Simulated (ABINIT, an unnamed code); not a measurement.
# Do two plane-wave codes agree on CsHgF3 (Pm-3m)?, part 2 of 2

At matched settings, how closely do two programs agree for CsHgF3 (Pm-3m)?

ABINIT 10.8.3 and the unnamed code; LDA and many-body steps on it, plane waves. Known limits of the many-body steps: not at the basis limit; d shell near the gap, gap tends to lie low; no spin-orbit coupling; coarse k mesh.

So far. Step 3 (Screening, 2×2×2 mesh, 97 bands, screening to 122.5 eV): Local fields lower ε∞ by 7 %. On a Γ-centred mesh this coarse the value itself is usually too large, while a short band sum pulls it down. Step 4 (ABINIT, norm-conserving, Godby-Needs plasmon pole): The gap on the mesh goes from 0.45 eV to 2.30 eV, a correction of +1.86 eV.

### 5. The unnamed code, norm-conserving, Godby-Needs plasmon pole

This step: unnamed code; G0W0 on LDA, plane waves, norm-conserving pseudopotentials.

G0W0 replaces the xc potential by the self-energy, built once from these orbitals. Only a window of levels is corrected, while the sums run over the empty bands that the input names.

input.yaml

```yaml
crystal:
  lattice:
    - [4.57, 0.0, 0.0]
    - [0.0, 4.57, 0.0]
    - [0.0, 0.0, 4.57]
  atoms:
    - { symbol: Cs, position: [0.0, 0.0, 0.0] }
    - { symbol: Hg, position: [0.5, 0.5, 0.5] }
    - { symbol: F, position: [0.0, 0.5, 0.5] }
    - { symbol: F, position: [0.5, 0.0, 0.5] }
    - { symbol: F, position: [0.5, 0.5, 0.0] }
kpoints:
  mp_grid: { grid: [2, 2, 2] }
hamiltonian:
  xc: lda
  pseudopotentials: { kind: nc, accuracy: standard }
scf:
  occupations: { method: fixed }
gw:
  n_empty_bands: 72
  ecut_chi: 122.45
  qp_bands: [v2, c2]
  qp_kpoints: [[0.5, 0.5, 0.0], [0.0, 0.0, 0.0]]
  screening: { model: godby_needs }
  pair_densities: pseudo
  plasmon_pole_fit_frequency: 26.8762
basis:
  ecutwfc: 979.61
```

Run with:

```bash
> dft run input.yaml --threads 56 --pin off --max-ram 73728MiB --backend cpu --events-out ev --progress --plain --runs-dir out
```

What it wrote:

```text
Warning: basis.ecutwfc = 979.61 eV is below the records' recommended 1142.878222 eV, and the density's cutoff is lower with it unless basis.ecutrho_ratio is high enough to keep the records' density cutoff: compare with a run at a higher cutoff
Engine: dft, aarch64-unknown-linux-gnu
Pseudopotentials: kind: nc
Pseudopotential: Cs, nc, valence charge 9, recommended cutoff 653.07327 eV (normal), Cs.nc.paw (PseudoDojo's, or run here from an input of PseudoDojo's; its table is named by hamiltonian.pseudopotentials.accuracy)
Pseudopotential: Hg, nc, valence charge 20, recommended cutoff 816.341587 eV (normal), Hg.nc.paw (PseudoDojo's, or run here from an input of PseudoDojo's; its table is named by hamiltonian.pseudopotentials.accuracy)
Pseudopotential: F, nc, valence charge 7, recommended cutoff 1142.878222 eV (normal), F.nc.paw (PseudoDojo's, or run here from an input of PseudoDojo's; its table is named by hamiltonian.pseudopotentials.accuracy)
Functional definition: SPW92
  exchange = slater_x
  correlation = pw_c
Crystal: 5 atoms, lattice volume = 95.444 Å³
Basis set: ecut = 979.61 eV, 6667 PW (Γ)
Bands: 30, of which v1, the nominal top of the filled ones, is band 25 counted from 1 (24 counted from 0)
Symmetry: 48 space group operations
Space group: Pm-3m (ITA 221), of the structure as read, at distance tolerance 4.6e-5 Å
k-points: 4 of 8
Non-local potential: Cs, projectors of the file, l = 0: 2, l = 1: 2, l = 2: 2, l = 3: 2
Non-local potential: Hg, projectors of the file, l = 0: 2, l = 1: 2, l = 2: 2, l = 3: 1
Non-local potential: F, projectors of the file, l = 0: 2, l = 1: 2, l = 2: 1
Initial density: superposition of atomic densities (chi_scale 0.1, normalization cell, long waves kept (reshape's long-wave potential 0.00 eV rms))
Initial wavefunctions: pseudopotential atomic-orbital guess
Functional: x = slater, c = lda
SCF iter   1: F=—  HF=-7192.010769 eV  |F-HF|=—  |Δ(HF+E_count)|=         —  Δρ=1.94e-1  dr2=3.13e1  ethr=3.10e-3  ⟨swp⟩=6.2  Hψ=537  notcnv=0  defer=9
preconditioner: auto → Resta (q_TF=auto, 2.450 Å⁻¹)  ε∞=4.4  [insulator: Δε(μ)=2.527 eV  Ē_g=13.410 eV  n_scr=26 (ndim 8)  ℏωp=24.6 eV  f_vac=0.028  ε∞_Penn≈4.4]
SCF iter   2: F=—  HF=-7184.709994 eV  |F-HF|=—  |Δ(HF+E_count)|=    7.30e0  Δρ=6.51e-2  dr2=2.37e0  ethr=3.10e-3  ⟨swp⟩=4.2  Hψ=331  notcnv=0  defer=9
SCF iter   3: F=—  HF=-7184.026432 eV  |F-HF|=—  |Δ(HF+E_count)|=   6.84e-1  Δρ=1.87e-2  dr2=4.45e-1  ethr=3.10e-3  ⟨swp⟩=2.0  Hψ=207  notcnv=0  defer=9
SCF iter   4: F=—  HF=-7183.820918 eV  |F-HF|=—  |Δ(HF+E_count)|=   2.06e-1  Δρ=4.84e-3  dr2=5.43e-2  ethr=8.90e-4  ⟨swp⟩=3.0  Hψ=233  notcnv=0  defer=9
SCF iter   5: F=—  HF=-7183.797813 eV  |F-HF|=—  |Δ(HF+E_count)|=   2.31e-2  Δρ=1.51e-3  dr2=2.63e-3  ethr=1.09e-4  ⟨swp⟩=3.5  Hψ=208  notcnv=0  defer=9
SCF iter   6: F=—  HF=-7183.797138 eV  |F-HF|=—  |Δ(HF+E_count)|=   6.76e-4  Δρ=3.02e-4  dr2=6.82e-5  ethr=5.25e-6  ⟨swp⟩=2.8  Hψ=267  notcnv=0  defer=10
SCF iter   7: F=—  HF=-7183.797131 eV  |F-HF|=—  |Δ(HF+E_count)|=   6.84e-6  Δρ=5.94e-5  dr2=4.79e-6  ethr=1.36e-7  ⟨swp⟩=2.0  Hψ=193  notcnv=0  defer=9
SCF iter   8: F=—  HF=-7183.797131 eV  |F-HF|=—  |Δ(HF+E_count)|=   5.95e-7  Δρ=1.42e-5  dr2=2.22e-7  ethr=9.59e-9  ⟨swp⟩=2.2  Hψ=171  notcnv=0  defer=9
SCF iter   9: F=-7183.797132 eV  HF=-7183.797132 eV  |F-HF|=1.03e-10  |Δ(HF+E_count)|=   1.29e-7  Δρ=3.45e-6  dr2=8.34e-9  ethr=2.00e-10  ⟨swp⟩=12.5  Hψ=630  notcnv=0
SCF 1 converged in 9 iterations: F = -7183.797132 eV  dr2 = 8.34e-9
NSCF: frozen V_eff on 4 k-points
G₀W₀ screening: q 1/4
[... further progress lines ...]
SCF converged after 9 iterations
Free energy (F): -7183.797132 eV
Harris-Foulkes:  -7183.797132 eV  (|F-HF|=1.03e-10)
Internal energy: -7183.797132 eV  (E = F + TS)
E sigma→0 (E₀):  -7183.797132 eV
Fermi energy:    5.303682 eV
--- Per-component energies (eV) ---
  E_band       = -617.356898
  E_kinetic    = 2755.749163
  E_local      = -6954.929206  (includes V_loc(G=0)·N_el)
  E_nonlocal   = 30.375751
  E_hartree    = 2365.093743
  E_xc         = -1374.405537
  E_vxc        = -1178.743818  (∫ρ·V_xc dr)
  E_ewald      = -4005.681046
  E_smearing   = -0.000000  (= −TS)
  E_closure    = 0.000000  (closes the sum)
  Σ components = -7183.797132   (vs F -7183.797132, Δ=0.00e0)
--- Band table (eV) ---
  k-point 0: bands = [... 21 lower, 2.9141, 3.1874, 3.1874, 3.1874, 5.7565, 11.7714, 11.7714, 12.9573, ... 1 higher]
  k-point 1: bands = [... 21 lower, 2.8704, 3.2662, 3.4296, 3.4296, 8.4117, 11.4263, 12.5347, 13.7196, ... 1 higher]
  k-point 2: bands = [... 21 lower, 3.2730, 3.2824, 3.2824, 5.3037, 9.4088, 13.0951, 13.3977, 13.3977, ... 1 higher]
  k-point 3: bands = [... 21 lower, 3.6402, 3.6402, 5.3037, 5.3037, 10.6924, 11.2390, 11.2390, 11.2390, ... 1 higher]
--- G₀W₀: ω_p = 26.8762 eV, 8 q-points, 72 empty bands' worth ---
  eigenvalues of the whole cell's RPA ε∞ on this k-mesh (on a slab, of 1 + 4πα/V) = 3.3808, 3.3808, 3.3808; static W/v taken at q = 0 is 0.295788
  GN-PPA: 179538/704273 pairs with Re ω̃² < 0 across q-mesh
  bands read: the sum over 97 bands ends inside a degenerate multiplet in 1 slot, whose members it reads at an even weight; the widest, k=0: bands 97 to 99 (counted from 1) at 1/3 each
    ik  band        ε_KS         Σx   Σc(E_QP)       V_xc       Z   E_QP_lin       E_QP  E_QP is
     0    24      3.1874   -29.1542     6.6037   -21.4122  0.7603     2.0461     2.0491  root
     0    25      3.1874   -29.1542     6.6037   -21.4122  0.7603     2.0461     2.0491  root
     0    26      5.7565    -9.0389    -3.3233   -13.7600  0.8347     7.1624     7.1544  root
     0    27     11.7714    -3.5780    -3.5199    -8.3367  0.8597    13.0174    13.0101  root
     2    24      3.2824   -29.9812     6.6927   -22.1795  0.7674     2.1565     2.1735  root
     2    25      5.3037   -30.4470     5.2293   -24.7032  0.7842     4.7876     4.7891  root
     2    26      9.4088   -13.8901    -2.9923   -18.5806  0.7901    11.0970    11.1071  root
     2    27     13.0951    -5.9085    -3.4016   -10.7711  0.8449    14.5630    14.5562  root
```

Run time: 1.8 s. Hardware: 56 threads of Arm Neoverse N1, host not shared; peak memory 0.63 GiB; 50 s of CPU time.

This step gave:

```
G0W0 gap on the points computed : 2.365 eV
starting gap on the mesh        : 0.4529 eV
Z at the valence top            : 0.7842
Z at the conduction bottom      : 0.8347
k of the valence top            : 0, -0.5, -0.5
k of the conduction bottom      : 0, 0, 0
gap by the linearised equation  : 2.375 eV
```

Against G0W0 in ABINIT (2×2×2 mesh, 97 bands, screening to 122.5 eV, Godby-Needs plasmon pole), the gap moves by +0.062 eV.

### 6. Side by side

Times are wall times on the hardware named with each run, good to a factor of about two. A run's time includes the screening step that it read.

```tsv
run	mesh	bands	screening cutoff (eV)	DFT gap (eV)	gap on the mesh (eV)	direct (eV)	ε∞ used	time
ABINIT, norm-conserving, Godby-Needs plasmon pole	2×2×2	97	122.5	0.445	2.303	5.074	3.36	-
unnamed code, norm-conserving, Godby-Needs plasmon pole	2×2×2	97	122.45	0.453	2.365	-	3.38	1.8 s
```

### 7. What came out

```json
{
 "ABINIT, norm-conserving, Godby-Needs plasmon pole": "2.303 eV",
 "unnamed code, norm-conserving, Godby-Needs plasmon pole": "2.365 eV",
 "known limits": "not at the basis limit; d shell near the gap, gap tends to lie low; no spin-orbit coupling; coarse k mesh"
}
```

In words: unnamed code, norm-conserving, Godby-Needs plasmon pole lies +0.062 eV from ABINIT, norm-conserving, Godby-Needs plasmon pole; the starts differ by +0.008 eV and the shifts by +0.055 eV. The unnamed code solves the quasiparticle equation for its root while ABINIT linearises it; linearised, the unnamed code gives 2.375 eV, +0.072 eV from ABINIT. The unnamed code builds its density on the GW mesh itself and its time holds the whole chain; ABINIT read a density from a denser mesh. Bands and cutoff are finite, so the gap is not at the basis limit. The miss can reach some tenths of an eV and take either sign; the mesh is an error of its own. In the G0W0 runs levels were corrected at 2 k points alone, so a gap called «on the mesh» is the least over those, and an edge elsewhere would be missed. The 2×2×2 mesh is coarse for this cell (its supercell is 9 Å along the shortest edge). The RPA ε∞ on it, from the LDA start, is 3.38; such meshes misread the long-range screening, most where the gap is narrow. This is the ideal cubic cell; many perovskites, halides above all, are cubic only on average, and local tilts or off-centring can widen the gap. A d shell, filled or nearly so, lies near the gap. One-shot GW converges very slowly in bands there, not always from below, and on a semilocal start the gap tends to come out low; starts rich in exact exchange can overshoot instead. The many-body steps are scalar-relativistic: spin-orbit coupling is not in them.

[Paths, hosts, dates, memory and timing lines, banners, echoed tables and standing remarks are left out of the program output.]

[Logs are printed without paths, hosts, clocks, repeated set-up lines and the standing remarks that a program may print on its own settings, such as how far it seeks lower states.]

[Runs of the session that timed out or met a known fault of the program may be left out.]

[Hosts, paths, dates, database ids (printed as entryN), source tags and the programs' standing remarks are cut or masked in the printed files.]

[G0W0 gaps are taken among the corrected bands and points alone; a level outside them can change the order at an edge.]

[Where the unnamed code stands beside ABINIT at settings called matched, ABINIT's density can come from a denser mesh and the files from another edition; pairs whose starting gaps differed by over 0.03 eV were left out, so agreement reads better than it is.]
